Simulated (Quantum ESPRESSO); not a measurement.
Two runs for the Ti K edge of atom 2 in TiPt (Pm-3m). Run A: Quantum ESPRESSO XSpectra, LDA, excited-electron core hole (neutral cell), 8-atom cell with 5.5 Å between holes, 5×5×5 k points, dipole transitions, Lorentzian half width 0.4 eV, without spin-orbit coupling. Run B differs in one choice.

Energy from the energy zero of the input (xe0, at the border of filled and empty states); intensity scaled to a mean of 1 over the first 20 eV:

```csv
E (eV),A,B
-2.0,0.03,0.03
-1.4,0.04,0.04
-0.8,0.07,0.06
-0.2,0.18,0.16
0.4,0.35,0.30
1.0,0.25,0.22
1.6,0.18,0.26
2.2,0.19,0.33
2.8,0.32,0.38
3.4,0.46,0.41
4.0,0.47,0.46
4.6,0.51,0.47
5.2,0.46,0.48
5.8,0.58,0.36
6.4,0.42,0.48
7.0,0.65,0.69
7.6,0.67,0.67
8.2,0.71,0.63
8.8,0.96,0.97
9.4,0.88,0.91
10.0,1.06,1.15
10.6,1.41,1.33
11.2,1.14,1.35
11.8,1.26,1.09
12.4,1.42,1.15
13.0,1.63,1.63
13.6,1.47,1.46
14.2,1.27,1.43
14.8,1.27,1.38
15.4,1.89,1.50
16.0,1.96,1.99
16.6,2.27,2.57
17.2,1.84,1.73
17.8,1.51,1.66
18.4,1.52,1.80
19.0,1.36,1.23
19.6,0.92,0.76
20.2,0.89,0.74
20.8,0.77,1.02
21.4,1.00,1.37
22.0,1.37,1.40
22.6,1.29,0.98
23.2,0.99,1.19
23.8,1.12,0.90
24.4,1.49,1.27
25.0,1.01,1.11
25.6,0.89,1.03
26.2,0.93,0.91
26.8,0.78,0.66
27.4,0.76,0.82
28.0,0.89,0.92
28.6,1.08,0.99
29.2,1.12,1.35
29.8,1.50,1.10
30.4,1.22,1.14
31.0,1.18,1.26
31.6,1.03,1.25
```

**Question.** What was changed?
a) the plane-wave cutoff
b) the broadening
c) the radius of the reconstruction
d) the size of the supercell

(d): run B changes the supercell atoms from 8 to 2, and the k mesh follows the cell. Against the first run the r.m.s. difference is 15 %. The highest intensity below 24 eV goes from 16.6 eV (2.28) to 16.7 eV (2.58). Other settings could leave a like mark; this is the one that was changed.

Measured cost of this study's runs, whether or not they are used above (LDA, TiPt, cutoff 40 Ry), all on 4 MPI ranks of Arm Neoverse V1, shared host:

| program | run | atoms | k-mesh | core hole | wall time |
| --- | --- | --- | --- | --- | --- |
| Quantum ESPRESSO's pw.x | SCF | 2 | 8×8×8 | – | 6.7 s |
| Quantum ESPRESSO's pw.x | SCF | 8 | 6×6×6 | XCH | 96 s |
| Quantum ESPRESSO's xspectra.x | absorption spectrum | 8 | 5×5×5 | XCH | 52 s |
| Quantum ESPRESSO's pw.x | SCF (altered settings) | 2 | 8×8×8 | XCH | 7.1 s |
| Quantum ESPRESSO's xspectra.x | absorption spectrum (altered settings) | 2 | 7×7×7 | XCH | 8.1 s |

Each time is that of one step. Some steps read the files of earlier runs, which need not all be listed here.

[Banner, clock and machine lines of the logs are left out without a mark of their own.]

[Logs are printed without paths, hosts, clocks, repeated set-up lines and the standing remarks that a program may print on its own settings, such as how far it seeks lower states.]

[Hosts, paths, dates, database ids (printed as entryN), source tags and the programs' standing remarks are cut or masked in the printed files.]

[Lists of maxima count a maximum above −3 eV only where it reaches 4 % of the highest in the window and stands out from its surroundings by 2 % of it (1.5 % where it reaches 55 %); shoulders and weaker maxima are passed over, and of the rest the first, up to two pre-edge ones and the few strongest are named.]

[This study's Quantum ESPRESSO runs used version 7.5.]
